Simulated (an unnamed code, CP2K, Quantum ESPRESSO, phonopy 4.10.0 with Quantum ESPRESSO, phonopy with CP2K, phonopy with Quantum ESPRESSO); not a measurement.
## CeSb (P4/mmm): zone-centre modes from displaced atoms

Is this structure of CeSb (P4/mmm) stable at the zone centre?

Main program and level: Quantum ESPRESSO 7.5; DFT PBEsol, scalar-relativistic, plane waves, PseudoDojo norm-conserving, 4f in core pseudopotentials (first level).

### 1. The structure

Symmetry: P4/mmm, No. 123, tetragonal system. The conventional cell has a = 4.072 Å, b = 4.072 Å, c = 3.379 Å, α = 90.00°, β = 90.00°, γ = 90.00°. Ce has 8 Sb at 3.34 Å and 2 Ce at 3.38 Å nearest. Nearest to Sb lie 8 Ce at 3.34 Å and 2 Sb at 3.38 Å. Farther neighbours are not listed.

### 2. A probe with smearing

A cheap run with smearing and empty bands tells whether the crystal has a gap, which sets the smearing width and the k meshes later on.

This step: DFT PBEsol, scalar-relativistic, plane waves, norm-conserving pseudopotentials, 4f in core (unnamed code).

Input file input.yaml:

```yaml
crystal:
  lattice:
    - [4.071871, 0.0, 0.0]
    - [0.0, 4.071871, 0.0]
    - [0.0, 0.0, 3.379251]
  atoms:
    - { symbol: Ce, position: [0.0, 0.0, 0.0] }
    - { symbol: Sb, position: [0.5, 0.5, 0.5] }
kpoints:
  mp_grid: { grid: [4, 4, 6] }
hamiltonian:
  xc: pbesol
  pseudopotentials:
    kind: nc
    paw: { Ce: "pseudopotentials/pbe/nc/lanthanide_3plus/Ce.nc.paw" }
scf:
  occupations: { method: gaussian, width: 0.1 }
output:
  forces: true
  stress: true
  eigenvalues: true
```

The run is started by

```sh
dft run input.yaml --threads 4 --pin off --max-ram 9216MiB --backend cpu --events-out ev --progress --plain --runs-dir out
```

Numbers of over 12 decimals in the logs are rounded to 6 here.

Output:

```text
Warning: <dir> the record states the generating functional pbe (its physics header spells it `PBE`), which answers neither for hamiltonian.xc's functional nor for the pbesol family's — results may be inconsistent (PPs are generated against a specific XC)
Engine: dft, x86_64-unknown-linux-gnu
Pseudopotentials: kind: nc
Pseudopotential: Ce, nc, valence charge 11, recommended cutoff 653.07327 eV (normal), <dir>
Pseudopotential: Sb, nc, valence charge 15, recommended cutoff 1088.45545 eV (normal), Sb.nc.paw (PseudoDojo's, or run here from an input of PseudoDojo's: the run reads no file of this project's for it)
Functional definition: PBEsol
  exchange = pbesol_x
  correlation = pbesol_c
Crystal: 2 atoms, lattice volume = 56.028 Å³
Basis set: ecut = 1088.45545 eV, 4535 PW (Γ), exchange–correlation on 90×90×80 points (8 copies of the dense FFT grid, shifted against one another)
[...]
E_xc         = -832.758883
  E_vxc        = -549.275628  (∫ρ·V_xc dr)
  E_ewald      = -2340.943890
  E_smearing   = -0.006337  (= −TS)
  E_closure    = 0.000000  (closes the sum)
  Σ components = -3442.322044   (vs F -3442.322044, Δ=0.00e0)
--- Forces (eV/Å), atoms counted from 1 ---
  atom   1  Ce    -0.00000000     0.00000000     0.00000000
  atom   2  Sb     0.00000000     0.00000000     0.00000000
  max |Σ_I F_I| component: 3.00e-28 eV/Å
--- Stress (GPa, compression-positive) ---
        1.425799       0.000000       0.000000
        0.000000       1.425799       0.000000
        0.000000       0.000000       3.130651
  P = ⅓ Tr σ = 1.9941 GPa (19.941 kbar)
--- Band table (eV; the first three rows and the last of 24) ---
  k-point 0: bands = [... 9 lower, 2.5604, 11.8418, 12.0117, 12.8679, 12.8679, 15.5863, 15.7158, 17.1477]
  k-point 1: bands = [... 9 lower, 2.9835, 12.0340, 12.1125, 12.6109, 12.6109, 14.5596, 15.7555, 17.1891]
  k-point 2: bands = [... 9 lower, 4.0464, 9.6619, 11.9422, 11.9422, 12.8096, 16.1403, 17.0971, 17.5758]
  k-point 23: bands = [... 9 lower, 5.5782, 8.6514, 9.1419, 9.1419, 17.2108, 17.2108, 18.0608, 18.8630]
[key lines of the parts left out:]
SCF converged after 9 iterations
Free energy (F): -3442.322044 eV
Fermi energy:    13.362617 eV
```

Elapsed: 1.8 s, on 4 threads of Intel Xeon at 2.70GHz, shared host; peak memory 0.47 GiB.

Numbers from this step:

```
pressure          : 1.994 GPa
volume per atom   : 28.01 Å³
gap on the k-mesh : 0 eV
```

No gap opens on this mesh, so smearing is kept; the start stands at 2.0 GPa.

### 3. Relaxing the cell, Quantum ESPRESSO PBEsol

A level has its own equilibrium cell, which is sought here; levels that aren't relaxed below take the first one's cell. Plane waves with 4f in core potentials: the basis doesn't move with the atoms and converges with the cutoff.

This step: DFT PBEsol, scalar-relativistic, plane waves, PseudoDojo norm-conserving, 4f in core pseudopotentials (Quantum ESPRESSO 7.5).

Input file relax.py:

```python
import os
import numpy as np
from ase.io import read, write
from ase.calculators.espresso import Espresso, EspressoProfile
from ase.constraints import FixSymmetry
from ase.optimize import BFGS
from ase.filters import FrechetCellFilter

def calculator(label):
    return Espresso(profile=EspressoProfile(command='mpirun -n 4 pw.x -nk 4', pseudo_dir=os.path.abspath('pseudo')), directory=label,
                    pseudopotentials={'Ce': 'Ce.upf', 'Sb': 'Sb.upf'}, kpts=(10, 10, 12),
                    input_data=dict(ecutwfc=84.0, ecutrho=336.0, occupations='smearing', smearing='fd', degauss=0.00735, conv_thr=1e-10,
                                    mixing_beta=0.7, electron_maxstep=200, tprnfor=True, tstress=True, disk_io='none', input_dft='pbesol'))

atoms = read('POSCAR')
atoms.set_constraint(FixSymmetry(atoms, symprec=1e-3))
atoms.calc = calculator('relax')
opt = BFGS(FrechetCellFilter(atoms), trajectory='relax.traj')
if not opt.run(fmax=0.002, steps=80):
    raise RuntimeError('relaxation not converged')
print('cell', atoms.cell.cellpar().round(4), 'volume per atom', round(atoms.get_volume() / len(atoms), 4))
```

Input file POSCAR:

```
Ce Sb
 1.0000000000000000
     4.0718709999999998    0.0000000000000000    0.0000000000000000
     0.0000000000000000    4.0718709999999998    0.0000000000000000
     0.0000000000000000    0.0000000000000000    3.3792510000000000
 Ce  Sb 
   1   1
Direct
  0.0000000000000000  0.0000000000000000  0.0000000000000000
  0.5000000000000000  0.5000000000000000  0.4999999999999999
```

The run is started by

```sh
python relax.py
```

Output:

```text
[clock times left out]
Step          Energy          fmax
BFGS:    0    -3442.994552        0.475693
BFGS:    1    -3443.001158        0.351768
BFGS:    2    -3443.009029        0.035000
BFGS:    3    -3443.009074        0.038808
BFGS:    4    -3443.009129        0.032522
BFGS:    5    -3443.009168        0.015645
BFGS:    6    -3443.009177        0.004015
BFGS:    7    -3443.009178        0.000558
cell [ 4.1295  4.1295  3.3955 90.     90.     90.    ] volume per atom 28.952
```

The steps of the relaxation:

```csv
step,energy less that of the first step (eV),volume (Å³)
1,0.0000,56.03
2,-0.0066,56.52
3,-0.0145,57.89
4,-0.0145,57.94
5,-0.0146,57.97
6,-0.0146,57.96
7,-0.0146,57.92
8,-0.0146,57.90
```

```csv
"conventional cell, symmetrised",before,after,change
a (Å),4.072,4.130,+1.4 %
b (Å),4.072,4.130,+1.4 %
c (Å),3.379,3.396,+0.5 %
volume (Å³/atom),28.01,28.95,+3.3 %
```

Final coordinates:

```xyz
2
Lattice="4.1295 0.0000 0.0000 0.0000 4.1295 0.0000 0.0000 0.0000 3.3955" Properties=species:S:1:pos:R:3 pbc="T T T"
Ce    0.0000    0.0000    0.0000
Sb    2.0648    2.0648    1.6978
```

Numbers from this step:

| Property | Result |
| --- | --- |
| volume per atom | 28.95 Å³ |

The cutoff is raised for this step, since the stress converges more slowly than the forces and a low one would shrink the cell.

### 4. Displaced cells, Quantum ESPRESSO PBEsol (own cell)

At the zone centre all cells move alike, so single atoms of the unit cell are moved, by 0.02 Å along the few directions that symmetry leaves unlike.

Input file forces.py:

```python
import os
import numpy as np
from ase.io import read, write
from ase.calculators.espresso import Espresso, EspressoProfile
from glob import glob

def calculator(label):
    return Espresso(profile=EspressoProfile(command='mpirun -n 4 pw.x -nk 4', pseudo_dir=os.path.abspath('pseudo')), directory=label,
                    pseudopotentials={'Ce': 'Ce.upf', 'Sb': 'Sb.upf'}, kpts=(10, 10, 12),
                    input_data=dict(ecutwfc=72.0, ecutrho=288.0, occupations='smearing', smearing='fd', degauss=0.00735, conv_thr=1e-10,
                                    mixing_beta=0.7, electron_maxstep=200, tprnfor=True, tstress=False, disk_io='none', input_dft='pbesol'))

forces = []
for name in sorted(glob('POSCAR-*')):
    atoms = read(name, format='vasp')
    atoms.calc = calculator(name.replace('POSCAR', 'disp'))
    forces.append(atoms.get_forces())
    print(name, 'energy', round(atoms.get_potential_energy(), 6), 'eV  largest force', round(float(abs(forces[-1]).max()), 5), 'eV/A', flush=True)
np.save('forces.npy', np.array(forces))
```

Input file POSCAR:

```
Ce Sb
 1.0000000000000000
     4.1295308000000004    0.0000000000000000    0.0000000000000000
     0.0000000000000000    4.1295308000000004    0.0000000000000000
     0.0000000000000000    0.0000000000000000    3.3955324000000000
 Ce  Sb 
   1   1
Direct
  0.0000000000000000  0.0000000000000000  0.0000000000000000
  0.5000000000000000  0.5000000000000000  0.5000000000000000
```

Input file displace.py:

```python
import phonopy
from phonopy.interface.calculator import read_crystal_structure, write_supercells_with_displacements

cell, info = read_crystal_structure('POSCAR', interface_mode='vasp')
ph = phonopy.Phonopy(cell, supercell_matrix=[1, 1, 1], primitive_matrix='P')
ph.generate_displacements(distance=0.02)
write_supercells_with_displacements('vasp', ph.supercell, ph.supercells_with_displacements)
ph.save('phonopy_disp.yaml')
print(len(ph.supercells_with_displacements), 'displaced supercells of', len(ph.supercell), 'atoms')
```

The run is started by

```sh
python displace.py
python forces.py
```

Output:

```text
POSCAR-001 energy -3442.991235 eV  largest force 0.05601 eV/A
POSCAR-002 energy -3442.991235 eV  largest force 0.056 eV/A
```

The largest force component is 0.056 eV/Å.

### 5. From forces to phonons, Quantum ESPRESSO PBEsol (own cell)

Forces over shifts give the constants, symmetry fills in the rest, and the drift of the forces is removed so that the acoustic modes vanish at Γ.

Input file phonons.py:

```python
import numpy as np
import phonopy

ph = phonopy.load('phonopy_disp.yaml', produce_fc=False, is_nac=False)
f = np.load('forces.npy')
ph.forces = f - f.mean(axis=1, keepdims=True)
ph.produce_force_constants()
ph.symmetrize_force_constants()
ph.run_qpoints([[0, 0, 0]])
print('THz', np.round(ph.qpoints.frequencies[0], 3))
ph.set_irreps([0, 0, 0], degeneracy_tolerance=0.05)
ph.show_irreps()
```

The run is started by

```sh
python phonons.py
```

Output:

```text
THz [-0.     0.     0.     1.964  3.688  3.688]

-------------------------------
  Irreducible representations
-------------------------------
q-point: [0. 0. 0.]
Point group: 4/mmm
Point group at q-point: 4/mmm

Original rotation matrices:

     1         2         3         4         5         6
 --------  --------  --------  --------  --------  --------
  1  0  0  -1  0  0   0 -1  0   0  1  0  -1  0  0   1  0  0
  0  1  0   0 -1  0   1  0  0  -1  0  0   0 -1  0   0  1  0
  0  0  1   0  0 -1   0  0  1   0  0 -1   0  0  1   0  0 -1

     7         8         9        10        11        12
 --------  --------  --------  --------  --------  --------
  0  1  0   0 -1  0   1  0  0  -1  0  0   0 -1  0   0  1  0
 -1  0  0   1  0  0   0 -1  0   0  1  0  -1  0  0   1  0  0
  0  0  1   0  0 -1   0  0 -1   0  0  1   0  0 -1   0  0  1

    13        14        15        16
 --------  --------  --------  --------
 -1  0  0   1  0  0   0  1  0   0 -1  0
  0  1  0   0 -1  0   1  0  0  -1  0  0
  0  0 -1   0  0  1   0  0 -1   0  0  1

Transformation matrix:

 1.000  0.000  0.000
 0.000  1.000  0.000
 0.000  0.000  1.000

Rotation matrices after transformation matrix:

     E         i        C4        S4        C2        sgh
 --------  --------  --------  --------  --------  --------
  1  0  0  -1  0  0   0 -1  0   0  1  0  -1  0  0   1  0  0
  0  1  0   0 -1  0   1  0  0  -1  0  0   0 -1  0   0  1  0
  0  0  1   0  0 -1   0  0  1   0  0 -1   0  0  1   0  0 -1

    C4        S4        C2'       sgv      C2''       sgd
 --------  --------  --------  --------  --------  --------
  0  1  0   0 -1  0   1  0  0  -1  0  0   0 -1  0   0  1  0
 -1  0  0   1  0  0   0 -1  0   0  1  0  -1  0  0   1  0  0
  0  0  1   0  0 -1   0  0 -1   0  0  1   0  0 -1   0  0  1

    C2'       sgv      C2''       sgd
 --------  --------  --------  --------
 -1  0  0   1  0  0   0  1  0   0 -1  0
  0  1  0   0 -1  0   1  0  0  -1  0  0
  0  0 -1   0  0  1   0  0 -1   0  0  1

Character table:

  1 (  -0.000): Not found. Try adjusting tolerance value in IRREPS.
    ( 3,   0.0) ( 3, 180.0) ( 1,   0.0) ( 1, 180.0) ( 1, 180.0) ( 1,   0.0)
    ( 1,   0.0) ( 1, 180.0) ( 1, 180.0) ( 1,   0.0) ( 1, 180.0) ( 1,   0.0)
    ( 1, 180.0) ( 1,   0.0) ( 1, 180.0) ( 1,   0.0)

  4 (   1.964): A2u
    ( 1,   0.0) ( 1, 180.0) ( 1,   0.0) ( 1, 180.0) ( 1,   0.0) ( 1, 180.0)
    ( 1,   0.0) ( 1, 180.0) ( 1, 180.0) ( 1,   0.0) ( 1, 180.0) ( 1,   0.0)
    ( 1, 180.0) ( 1,   0.0) ( 1, 180.0) ( 1,   0.0)

  5 (   3.688): Eu
    ( 2,   0.0) ( 2, 180.0) ( 0,   0.0) ( 0,   0.0) ( 2, 180.0) ( 2,   0.0)
    ( 0,   0.0) ( 0,   0.0) ( 0,   0.0) ( 0,   0.0) ( 0,   0.0) ( 0,   0.0)
    ( 0,   0.0) ( 0,   0.0) ( 0,   0.0) ( 0,   0.0)
```

Numbers from this step:

| Property | Result |
| --- | --- |
| highest optical zone-centre mode (no LO-TO term) | 123.0 cm⁻¹ |
| lowest optical zone-centre mode | 65.51 cm⁻¹ |

No LO-TO term; unit eigenvectors of the mass-weighted matrix. The modes at Γ (shares of kinetic energy by element, %):

```csv
mode,frequency (cm⁻¹),Ce %,Sb %
1,0.0,54,46
2,0.0,54,46
3,0.0,54,46
4,65.5,46,54
5,123.0,46,54
6,123.0,46,54
```

Displacements in mode 4 (65.5 cm⁻¹), the largest set to 1:
```
Ce1  0.00  0.00 -0.87
Sb2  0.00  0.00  1.00
```

Displacements in mode 6 (123.0 cm⁻¹), the largest set to 1:
```
Ce1  0.00 -0.87  0.00
Sb2  0.00  1.00  0.00
```

The lowest optical mode at Γ lies at 66 cm⁻¹.

### 6. Forces on displaced atoms: too few iterations

One setting is spoiled on purpose, to see what the program and the frequencies make of it.

This step: GFN1-xTB tight binding, periodic (CP2K 2026.2).

Input file forces.py:

```python
import os
import numpy as np
from ase.io import read, write
from ase.calculators.cp2k import CP2K
from glob import glob

INP = '''&FORCE_EVAL
 &DFT
  &QS
   METHOD xTB
   EPS_DEFAULT 1E-12
   &XTB
    GFN_TYPE 1
    DO_EWALD T
    CHECK_ATOMIC_CHARGES F
   &END
  &END
  &POISSON
   &EWALD
    EWALD_TYPE SPME
    ALPHA 1.0
    GMAX 75
   &END
  &END
  &KPOINTS
   SCHEME MONKHORST-PACK 10 10 12
   GAMMA_CENTERED T
  &END
  &SCF
   EPS_SCF 1E-6
   SCF_GUESS ATOMIC
   ADDED_MOS 8
   &DIAGONALIZATION
   &END
   &MIXING
    METHOD BROYDEN_MIXING
    ALPHA 0.2
    NBUFFER 10
   &END
   &SMEAR
    METHOD FERMI_DIRAC
    ELECTRONIC_TEMPERATURE 1160
   &END
  &END
 &END
&END'''

def calculator(label):
    return CP2K(command='mpirun -n 4 cp2k.psmp -s', label=label, xc=None, basis_set=None, basis_set_file=None, potential_file=None,
                pseudo_potential=None, cutoff=None, max_scf=4, poisson_solver=None, stress_tensor=False, print_level='MEDIUM', inp=INP)

forces = []
for name in sorted(glob('POSCAR-*')):
    atoms = read(name, format='vasp')
    atoms.calc = calculator(name.replace('POSCAR', 'disp'))
    forces.append(atoms.get_forces())
    print(name, 'energy', round(atoms.get_potential_energy(), 6), 'eV  largest force', round(float(abs(forces[-1]).max()), 5), 'eV/A', flush=True)
    atoms.calc.close()
np.save('forces.npy', np.array(forces))
```

POSCAR is that of step 4.

Changes to displace.py since step 4:

```diff
@@ -5,3 +5,3 @@
 ph = phonopy.Phonopy(cell, supercell_matrix=[1, 1, 1], primitive_matrix='P')
-ph.generate_displacements(distance=0.02)
+ph.generate_displacements(distance=0.03)
 write_supercells_with_displacements('vasp', ph.supercell, ph.supercells_with_displacements)
```

The run is started by

```sh
python displace.py
python forces.py
```

Output:

```text
Proc: [[34280,1],0]
  Errorcode: 1

NOTE: invoking MPI_ABORT causes Open MPI to kill all MPI processes.
You may or may not see output from other processes, depending on
exactly when Open MPI kills them.

"abort". This may have caused other processes in the application to be
terminated by signals sent by prterun (as reported here).
AssertionError
```

The run stopped without converging: “AssertionError SCF run NOT converged”.

The fault: too few iterations.

The loop was cut before its tolerance; more steps or better mixing are needed.

### 7. Outcome

| Property | Result |
| --- | --- |
| space group after relaxation | P4/mmm |
| highest optical zone-centre mode (no LO-TO term) (first level) | 123.0 cm⁻¹ |

With Quantum ESPRESSO PBEsol the optical modes of CeSb at the zone centre run from 66 to 123 cm⁻¹, so it is stable at Γ. Run on this crystal but set aside and not shown: CP2K GFN1-xTB (far from the first level; it missed the first level by 324 % in the root mean square). Fitted and semiempirical models are trusted only near the systems that they were fitted to. These are harmonic frequencies at zero temperature: anharmonic shifts and linewidths and thermal expansion are left out. Spin-orbit coupling is left out, which can matter for the heavy elements here. In a metal the frequencies hang on the k mesh and the smearing, most of all near Kohn anomalies. The runs are without spin polarisation, although the cell has an odd electron count or an open d or f shell, so a magnetic state was not tested. The 4f electrons are frozen in the core as for a trivalent ion, in files made for PBE, so their moments and any magnetic order are left out. The structure comes from a database and need not be the phase that is stable at ambient conditions.

[Host names and launcher messages were left out of these logs when they were recorded.]

[Logs are printed without paths, hosts, clocks, repeated set-up lines and the standing remarks that a program may print on its own settings, such as how far it seeks lower states.]

[Hosts, paths, dates, database ids (printed as entryN), source tags and the programs' standing remarks are cut or masked in the printed files.]
